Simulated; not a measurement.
## Bands, cutoff and cost in G0W0 for In2Se3 (layers cut from the bulk crystal)

Aim: see how the G0W0 gap of In2Se3 (layers cut from the bulk crystal) on PBE moves with empty bands and screening cutoff, and what each rung costs.

Program: an electronic-structure code. Level of theory: G0W0 on PBE, plane waves, PAW. Results are calculated unless marked as measured.

## 1. The starting structure

The cell holds 5 atoms: 3 Se and 2 In. Cell: a = 3.964 Å, b = 3.965 Å, c = 36.100 Å, α = 90.0°, β = 90.0°, γ = 120.0°. It derives from In2Se3. Vacuum lies along c.

The structure was relaxed with PBE-D3(BJ). The runs that relaxed it are not among those shown. The default PAW set here is soft_2. Its files were made with PBE. The Coulomb interaction is cut off across the vacuum.

## 2. 131 empty bands, screening to 24 eV

Now the one-shot GW correction: screening in the RPA, then the self-energy of the levels asked for.

input.yaml

```yaml
crystal:
  lattice:
    - [3.964323945, 0.0008273117, 0.0]
    - [-1.9830464137, 3.4329536581, 0.0]
    - [0.0, 0.0, 36.1]
  atoms:
    - { symbol: Se, position: [0.3359206535, 0.6692659313, 0.4108861016] }
    - { symbol: In, position: [0.669242487, 0.335924984, 0.4484169093] }
    - { symbol: Se, position: [0.002670878, 0.002662688, 0.5] }
    - { symbol: In, position: [0.336099269, 0.669400392, 0.5515830907] }
    - { symbol: Se, position: [0.6694211025, 0.3360594447, 0.5891138984] }
  periodic: [true, true, false]
kpoints:
  mp_grid: { grid: [6, 6, 1] }
hamiltonian:
  xc: pbe
scf:
  occupations: { method: fixed }
gw:
  n_empty_bands: 131
  ecut_chi: 24.0
  qp_bands: [v2, c2]
  qp_kpoints: band_edges
  screening: { model: contour_deformation }
```

On the command line:

```sh
$ dft run input.yaml --threads 3 --pin off --max-ram 92160MiB --backend cuda --events-out ev --progress --plain --runs-dir out --devices 1 --max-vram 13GiB  # rebuilt from the run's record
```

Numbers of over 12 decimals in the logs are rounded to 6 here.

The program printed:

```text
GPUs: using 1 of 1 available (devices: 1).
Engine: dft, x86_64-unknown-linux-gnu
Pseudopotentials: kind: paw
Pseudopotential: Se, paw, valence charge 16, recommended cutoff 420 eV (normal), Se.paw
Pseudopotential: In, paw, valence charge 13, recommended cutoff 420 eV (normal), In.paw
Functional definition: PBE
  parameter kappa = 0.804
  parameter beta = 0.066725
  exchange = pbe_x(kappa = kappa, mu = beta*pi^2/3)
  correlation = pbe_c(beta = beta)
device memory: the entry about to start is reckoned to put 4.6 GiB on a device that reports 42.0 GiB free (of which the cap on the GPU budget leaves the run 13.0 GiB)
GPU FFT provider: cuFFT
GPU libraries: cuBLAS 13.8.2, cuFFT 12.4.0, cuSOLVER 12.3.4
Crystal: 5 atoms, lattice volume = 491.356 Å³
Basis set: ecut = 420 eV, 9721 PW (Γ)
Bands: 45, of which v1, the nominal top of the filled ones, is band 37 counted from 1 (36 counted from 0)
Symmetry: 2 space group operations
Space group: P-1 (ITA 2), of the structure as read, at distance tolerance 7.9e-5 Å
k-points: 20 of 36
Non-local potential: Se, projectors of the file, l = 0: 2, l = 1: 2, l = 2: 3, l = 3: 1
Non-local potential: In, projectors of the file, l = 0: 2, l = 1: 2, l = 2: 2, l = 3: 2
PAW form: soft (Blöchl's): semilocal exchange-correlation on the pseudo side does not see the compensation charge
PAW one-centre angular grid: Se, 590 points (default); XC on 64 Gauss nodes
PAW one-centre angular grid: In, 590 points (default); XC on 64 Gauss nodes
Initial density: superposition of atomic densities (neutral atoms: chi_scale 0, normalization atom), corrected by the library's trained network
Initial wavefunctions: pseudopotential atomic-orbital guess
GPU buffer pool allocated for 177147 grid points (all kernels)
GPU transforms: local potential and band sums: pruned to the plane-wave sphere, on 27×27×243
Functional: x = pbe(κ = 0.804, μ = 0.219515), c = pbe(β = 0.066725)
SCF iter   1: F=—  HF=-27605.298367 eV  |F-HF|=—  |Δ(HF+E_count)|=         —  Δρ=6.55e-4  dr2=2.80e-3  ethr=1.77e-3  ⟨swp⟩=6.8  Hψ=3411  notcnv=0  defer=120
preconditioner: auto → Resta (q_TF=auto, 1.990 Å⁻¹)  ε∞=1.6  [insulator: Δε(μ)=0.466 eV  Ē_g=13.959 eV  n_scr=76 (ndim 8)  ℏωp=11.1 eV  f_vac=0.727  ε∞_Penn≈1.6  vacuum switching on, ρ_ref=1.4e-2 e/Å³]
SCF iter   2: F=—  HF=-27605.296428 eV  |F-HF|=—  |Δ(HF+E_count)|=   1.94e-3  Δρ=3.25e-4  dr2=4.81e-4  ethr=3.78e-6  ⟨swp⟩=4.5  Hψ=2503  notcnv=0  defer=120
SCF iter   3: F=—  HF=-27605.296851 eV  |F-HF|=—  |Δ(HF+E_count)|=   4.23e-4  Δρ=9.66e-5  dr2=1.92e-4  ethr=6.50e-7  ⟨swp⟩=3.4  Hψ=1759  notcnv=0  defer=120
SCF iter   4: F=—  HF=-27605.296861 eV  |F-HF|=—  |Δ(HF+E_count)|=   1.05e-5  Δρ=6.03e-5  dr2=6.55e-5  ethr=2.59e-7  ⟨swp⟩=3.1  Hψ=1408  notcnv=0  defer=120
SCF iter   5: F=—  HF=-27605.296864 eV  |F-HF|=—  |Δ(HF+E_count)|=   2.62e-6  Δρ=2.17e-5  dr2=1.99e-6  ethr=8.85e-8  ⟨swp⟩=2.5  Hψ=1195  notcnv=0  defer=120
SCF iter   6: F=—  HF=-27605.296868 eV  |F-HF|=—  |Δ(HF+E_count)|=   4.05e-6  Δρ=7.59e-6  dr2=3.24e-7  ethr=2.69e-9  ⟨swp⟩=3.2  Hψ=1674  notcnv=0  defer=120
SCF iter   7: F=-27605.296868 eV  HF=-27605.296868 eV  |F-HF|=7.52e-9  |Δ(HF+E_count)|=   3.95e-7  Δρ=1.75e-6  dr2=2.75e-8  ethr=1.35e-10  ⟨swp⟩=22.0  Hψ=5793  notcnv=0
SCF 1 converged in 7 iterations: F = -27605.296868 eV  dr2 = 2.75e-8
  greatest PAW one-centre occupation: 1.000 electrons in one spin orbital (limit 2), on the Se atom at site 4 (counted from 0), in its partial waves of l = 2
device memory: the entry about to start is reckoned to put 5.5 GiB (of the 5.7 GiB reckoned in all, the device holds 0.2 GiB already) on a device that reports 41.4 GiB free (of which the cap on the GPU budget leaves the run 12.8 GiB)
NSCF: frozen V_eff on 20 k-points
the band table was solved once the SCF had ended and its energy, with any forces and stress, was formed, with the checks that follow a solve (4658 applications of the Hamiltonian). They found nothing against the state; the energy, forces and stress were not computed again (output.eigenvalues in the input reference)
device memory: the entry about to start is reckoned to put 4.9 GiB on a device that reports 41.5 GiB free (of which the cap on the GPU budget leaves the run 13.0 GiB)
NSCF: frozen V_eff on 20 k-points
G₀W₀ screening: q 1/20
[... further progress lines ...]
device memory: the entry about to start is reckoned to put 1.4 GiB on a device that reports 42.0 GiB free (of which the cap on the GPU budget leaves the run 13.0 GiB)
NSCF: frozen V_eff on 1 k-points
SCF converged after 7 iterations
Free energy (F): -27605.296868 eV
Harris-Foulkes:  -27605.296868 eV  (|F-HF|=7.52e-9)
Internal energy: -27605.296868 eV  (E = F + TS)
E sigma→0 (E₀):  -27605.296868 eV
Fermi energy:    -6.157010 eV
--- Per-component energies (eV) ---
  E_band       = -2237.988381
  E_kinetic    = 842.083505
  E_local      = -236209.817695  (includes V_loc(G=0)·N_el)
  E_nonlocal   = -1050.808793
  E_hartree    = 117313.708403
  E_xc         = -741.772893
  E_vxc        = -491.448267  (∫ρ·V_xc dr)
  E_paw        = -14047.453119  (= ΣΔE_a)
  E_vpaw       = 44.614184  (= ΣTr[D̂ρ^β])
  E_aug_tail   = -0.001743  (compensation charges beyond the density's cutoff)
  E_ewald      = 106288.765468
  E_smearing   = -0.000000  (= −TS)
[...]
`?` marks the rows in doubt; gw_qp.tsv's column doubts and the gw_qp event give each row's grounds
    ik  band        ε_KS         Σx   Σc(E_QP)       V_xc       Z   E_QP_lin       E_QP  E_QP is
     0    36     -6.1994   -18.0154     2.2624   -15.7962  0.6957    -6.1564    -6.1561  root
     0    37     -6.1989   -18.0155     2.2622   -15.7966  0.6957    -6.1558    -6.1555  root
     0    38     -4.6428   -11.0108    -2.0211   -14.0186  0.7230    -3.8673    -3.6561  root ?
     0    39     -3.3209   -10.0310    -2.9111   -14.0670  0.7264    -2.3429    -2.1959  root ?
     1    36     -6.5838   -17.5769     2.3976   -15.1922  0.6843    -6.5709    -6.5709  root
     1    37     -6.1570   -17.8258     2.2309   -15.6606  0.6980    -6.0917    -6.0913  root
     1    38     -3.6658   -11.4003    -2.4861   -15.0002  0.7103    -2.7105    -2.5520  root ?
     1    39     -3.3724   -10.3145    -2.8526   -14.2886  0.7123    -2.4082    -2.2509  root ?
     2    36     -6.5181   -17.2113     2.4239   -14.7591  0.6839    -6.5465    -6.5465  root
     2    37     -6.2919   -17.7604     2.2602   -15.5410  0.6959    -6.2513    -6.2510  root
     2    38     -5.0493   -10.2240    -2.1694   -13.3838  0.7209    -4.2675    -4.0588  root ?
     2    39     -3.1065   -10.3901    -3.0461   -14.6069  0.7054    -2.0814    -1.9358  root ?
     3    36     -6.4664   -17.3698     2.4095   -14.9346  0.6846    -6.4921    -6.4920  root
     3    37     -6.3776   -17.7533     2.2809   -15.4985  0.6940    -6.3516    -6.3515  root
     3    38     -5.6889   -10.5577    -2.0441   -13.2554  0.7194    -4.9872    -5.0353  root ?
     3    39     -3.3601    -9.7523    -3.0231   -13.8885  0.7088    -2.4031    -2.2470  root ?
     4    36     -6.5842   -17.5768     2.3976   -15.1920  0.6843    -6.5713    -6.5713  root
     4    37     -6.1573   -17.8254     2.2311   -15.6600  0.6980    -6.0920    -6.0916  root
     4    38     -3.6651   -11.4004    -2.4865   -15.0006  0.7103    -2.7097    -2.5513  root ?
     4    39     -3.3731   -10.3146    -2.8524   -14.2886  0.7123    -2.4088    -2.2516  root ?
     5    36     -6.9018   -17.0643     2.4492   -14.5754  0.6780    -6.9413    -6.9415  root
     5    37     -6.3473   -17.3410     2.3540   -14.9974  0.6903    -6.3368    -6.3368  root
     5    38     -3.7912   -11.2014    -2.5161   -14.8259  0.7073    -2.8470    -2.6828  root ?
     5    39     -3.2132   -11.0020    -2.9044   -15.0842  0.7032    -2.1750    -2.0355  root ?
     6    36     -7.0577   -16.7594     2.4727   -14.2400  0.6800    -7.1044    -7.1043  root
     6    37     -6.4504   -17.4668     2.3653   -15.0942  0.6882    -6.4576    -6.4576  root
     6    38     -4.5935   -11.0381    -2.1242   -14.1946  0.7146    -3.7504    -3.5612  root ?
     6    39     -3.1855   -10.6503    -2.9503   -14.7532  0.7028    -2.1722    -2.0329  root ?
     7    36     -7.0575   -16.7593     2.4727   -14.2400  0.6800    -7.1043    -7.1041  root
     7    37     -6.4505   -17.4667     2.3654   -15.0941  0.6882    -6.4577    -6.4577  root
     7    38     -4.5934   -11.0375    -2.1244   -14.1943  0.7146    -3.7502    -3.5610  root ?
     7    39     -3.1855   -10.6508    -2.9502   -14.7537  0.7028    -2.1721    -2.0329  root ?
     8    36     -6.9017   -17.0641     2.4492   -14.5752  0.6780    -6.9413    -6.9414  root
     8    37     -6.3473   -17.3409     2.3540   -14.9973  0.6903    -6.3369    -6.3368  root
     8    38     -3.7905   -11.2010    -2.5165   -14.8259  0.7073    -2.8463    -2.6820  root ?
     8    39     -3.2137   -11.0024    -2.9042   -15.0843  0.7032    -2.1754    -2.0359  root ?
     9    36     -6.5839   -17.5769     2.3976   -15.1922  0.6843    -6.5710    -6.5710  root
     9    37     -6.1571   -17.8257     2.2310   -15.6604  0.6980    -6.0918    -6.0914  root
     9    38     -3.6656   -11.4004    -2.4862   -15.0003  0.7103    -2.7102    -2.5518  root ?
     9    39     -3.3726   -10.3145    -2.8526   -14.2886  0.7123    -2.4084    -2.2511  root ?
    10    36     -6.5179   -17.2114     2.4237   -14.7594  0.6839    -6.5463    -6.5462  root
    10    37     -6.2922   -17.7601     2.2604   -15.5404  0.6959    -6.2517    -6.2514  root
    10    38     -5.0495   -10.2238    -2.1693   -13.3836  0.7209    -4.2677    -4.0591  root ?
    10    39     -3.1066   -10.3902    -3.0460   -14.6069  0.7054    -2.0815    -1.9360  root ?
    11    36     -7.0575   -16.7592     2.4727   -14.2399  0.6800    -7.1043    -7.1041  root
    11    37     -6.4502   -17.4671     2.3652   -15.0946  0.6882    -6.4574    -6.4574  root
    11    38     -4.5942   -11.0378    -2.1239   -14.1940  0.7146    -3.7511    -3.5619  root ?
    11    39     -3.1854   -10.6503    -2.9503   -14.7533  0.7028    -2.1719    -2.0328  root ?
[...]
16    36     -6.4661   -17.3702     2.4093   -14.9352  0.6846    -6.4918    -6.4917  root
    16    37     -6.3780   -17.7530     2.2811   -15.4980  0.6940    -6.3520    -6.3519  root
    16    38     -5.6894   -10.5577    -2.0438   -13.2551  0.7194    -4.9877    -5.0358  root ?
    16    39     -3.3604    -9.7520    -3.0231   -13.8881  0.7088    -2.4035    -2.2474  root ?
    17    36     -7.0576   -16.7592     2.4727   -14.2399  0.6800    -7.1044    -7.1042  root
    17    37     -6.4502   -17.4671     2.3652   -15.0947  0.6882    -6.4574    -6.4574  root
    17    38     -4.5943   -11.0380    -2.1238   -14.1941  0.7146    -3.7512    -3.5620  root ?
    17    39     -3.1854   -10.6501    -2.9504   -14.7530  0.7028    -2.1720    -2.0328  root ?
    18    36     -7.0577   -16.7593     2.4727   -14.2400  0.6800    -7.1045    -7.1043  root
    18    37     -6.4503   -17.4669     2.3653   -15.0944  0.6882    -6.4575    -6.4575  root
    18    38     -4.5938   -11.0382    -2.1240   -14.1945  0.7146    -3.7506    -3.5614  root ?
    18    39     -3.1855   -10.6500    -2.9503   -14.7530  0.7028    -2.1721    -2.0329  root ?
    19    36     -6.4663   -17.3699     2.4094   -14.9348  0.6846    -6.4920    -6.4919  root
    19    37     -6.3777   -17.7532     2.2809   -15.4983  0.6940    -6.3517    -6.3516  root
    19    38     -5.6890   -10.5577    -2.0440   -13.2553  0.7194    -4.9873    -5.0354  root ?
    19    39     -3.3601    -9.7522    -3.0231   -13.8884  0.7088    -2.4032    -2.2471  root ?
```

Run time: 42 s. Hardware: 1 × NVIDIA H100 80GB HBM3 (shared by 6 runs) with 3 threads of AMD EPYC 7R13 (Zen 3), shared host; peak memory 1.8 GiB; 62 s of CPU time.

This step gave:

| Quantity | Value |
| --- | --- |
| bands summed | 168 |
| plane waves in the screening matrix | 143 |
| q-points in the mesh | 36 |
| G0W0 gap on the mesh | 1.055 eV |
| k of the valence top | 0, 0.1667, 0 |
| k of the conduction bottom | -0.5, 0, 0 |
| starting gap on the mesh | 0.4676 eV |
| Z at the valence top | 0.6980 |
| Z at the conduction bottom | 0.7194 |
| least direct G0W0 gap on the computed points | 1.316 eV |

The gap on the mesh goes from 0.47 eV to 1.06 eV, a correction of +0.59 eV. The program marks an edge row as in doubt. Between the two edge states, bare exchange in place of the xc potential would open the gap by 4.86 eV, and correlation takes back 4.27 eV.

## 3. 371 empty bands, screening to 48 eV

Another rung: the empty bands reach about as high as the screening cutoff, so the two stay in balance.

input.yaml: that of step 2 with these lines changed.

```diff
@@ -19,4 +19,4 @@
 gw:
-  n_empty_bands: 131
-  ecut_chi: 24.0
+  n_empty_bands: 371
+  ecut_chi: 48.0
   qp_bands: [v2, c2]
```

The program printed:

```text
GPUs: using 1 of 1 available (devices: 1).
[...]
GPU FFT provider: cuFFT
GPU libraries: cuBLAS 13.8.2, cuFFT 12.4.0, cuSOLVER 12.3.4
Crystal: 5 atoms, lattice volume = 491.356 Å³
Basis set: ecut = 420 eV, 9721 PW (Γ)
Bands: 45, of which v1, the nominal top of the filled ones, is band 37 counted from 1 (36 counted from 0)
Symmetry: 2 space group operations
[...]
k-points: 20 of 36
[...]
GPU buffer pool allocated for 177147 grid points (all kernels)
[...]
SCF iter   1: F=—  HF=-27605.298367 eV  |F-HF|=—  |Δ(HF+E_count)|=         —  Δρ=6.55e-4  dr2=2.80e-3  ethr=1.77e-3  ⟨swp⟩=6.8  Hψ=3411  notcnv=0  defer=120
[...]
SCF iter   7: F=-27605.296868 eV  HF=-27605.296868 eV  |F-HF|=7.52e-9  |Δ(HF+E_count)|=   3.95e-7  Δρ=1.75e-6  dr2=2.75e-8  ethr=1.35e-10  ⟨swp⟩=22.0  Hψ=5793  notcnv=0
SCF 1 converged in 7 iterations: F = -27605.296868 eV  dr2 = 2.75e-8
[...]
NSCF: frozen V_eff on 20 k-points
[...]
G₀W₀ screening: q 1/20
[... further progress lines ...]
[...]
SCF converged after 7 iterations
Free energy (F): -27605.296868 eV
[...]
Internal energy: -27605.296868 eV  (E = F + TS)
E sigma→0 (E₀):  -27605.296868 eV
Fermi energy:    -6.157010 eV
[...]
--- Band table (eV; the first three rows and the last of 20) ---
  k-point 0: bands = [... 33 lower, -6.2915, -6.2911, -6.1994, -6.1989, -4.6428, -3.3209, -2.8535, -0.9567 (-0.9567°), ... 4 higher]
[...]
1    37     -6.1570   -17.8258     1.9750   -15.6606  0.6910    -6.3512    -6.3472  root
     1    38     -3.6658   -11.4003    -3.0587   -15.0002  0.7042    -3.0698    -3.1246  root ?
     1    39     -3.3724   -10.3145    -3.4375   -14.2886  0.7071    -2.7786    -2.8358  root ?
     2    36     -6.5181   -17.2113     2.2003   -14.7591  0.6769    -6.7786    -6.7701  root
     2    37     -6.2919   -17.7604     2.0138   -15.5410  0.6892    -6.5022    -6.4975  root
     2    38     -5.0493   -10.2240    -2.7531   -13.3838  0.7163    -4.6149    -4.6425  root
     2    39     -3.1065   -10.3901    -3.3130   -14.6069  0.7005    -2.4619    -2.2027  root ?
[...]
3    39     -3.3601    -9.7523    -3.5998   -13.8885  0.7043    -2.7663    -2.8237  root ?
[...]
4    38     -3.6651   -11.4004    -3.0589   -15.0006  0.7042    -3.0689    -3.1238  root ?
     4    39     -3.3731   -10.3146    -3.4372   -14.2886  0.7071    -2.7793    -2.8364  root ?
[...]
5    39     -3.2132   -11.0020    -3.1756   -15.0842  0.6988    -2.5629    -2.3066  root ?
[...]
16    39     -3.3604    -9.7520    -3.5997   -13.8881  0.7043    -2.7667    -2.8240  root ?
[...]
17    39     -3.1854   -10.6501    -3.5416   -14.7530  0.6982    -2.5566    -2.6240  root ?
[...]
18    38     -4.5938   -11.0382    -2.7098   -14.1945  0.7093    -4.1050    -4.1473  root
    18    39     -3.1855   -10.6500    -3.5415   -14.7530  0.6982    -2.5567    -2.6241  root ?
    19    36     -6.4663   -17.3699     2.1863   -14.9348  0.6773    -6.7232    -6.7151  root
    19    37     -6.3777   -17.7532     2.0405   -15.4983  0.6872    -6.5976    -6.5921  root
    19    38     -5.6890   -10.5577    -2.3442   -13.2553  0.7141    -5.3166    -5.3355  root
    19    39     -3.3601    -9.7522    -3.5998   -13.8884  0.7043    -2.7664    -2.8238  root ?
```

Wall time 2 min (1 × NVIDIA H100 80GB HBM3 (shared by 6 runs) with 3 threads); peak memory 3 GiB; 3.9 min of CPU time.

Numbers from this step:

- bands summed: 408
- plane waves in the screening matrix: 365
- q-points in the mesh: 36
- G0W0 gap on the mesh: 1.011 eV
- k of the valence top: 0, 0.1667, 0
- k of the conduction bottom: -0.5, 0, 0
- starting gap on the mesh: 0.4676 eV
- Z at the valence top: 0.6910
- Z at the conduction bottom: 0.7141
- least direct G0W0 gap on the computed points: 1.256 eV

Against the run with 6×6×1 mesh, 131 empty bands, screening to 24 eV, the gap moves by −0.04 eV.

[end of part 1 of 2]

[Paths, hosts, dates, memory and timing lines, banners, echoed tables and standing remarks are left out of the program output.]

[Logs are printed without paths, hosts, clocks, repeated set-up lines and the standing remarks that a program may print on its own settings, such as how far it seeks lower states.]

[Runs of the session that timed out or met a known fault of the program may be left out.]

[Cells called generated may have been cut or substituted from an entry of the Crystallography Open Database or the Materials Project.]

[Hosts, paths, dates, database ids (printed as entryN), source tags and the programs' standing remarks are cut or masked in the printed files.]
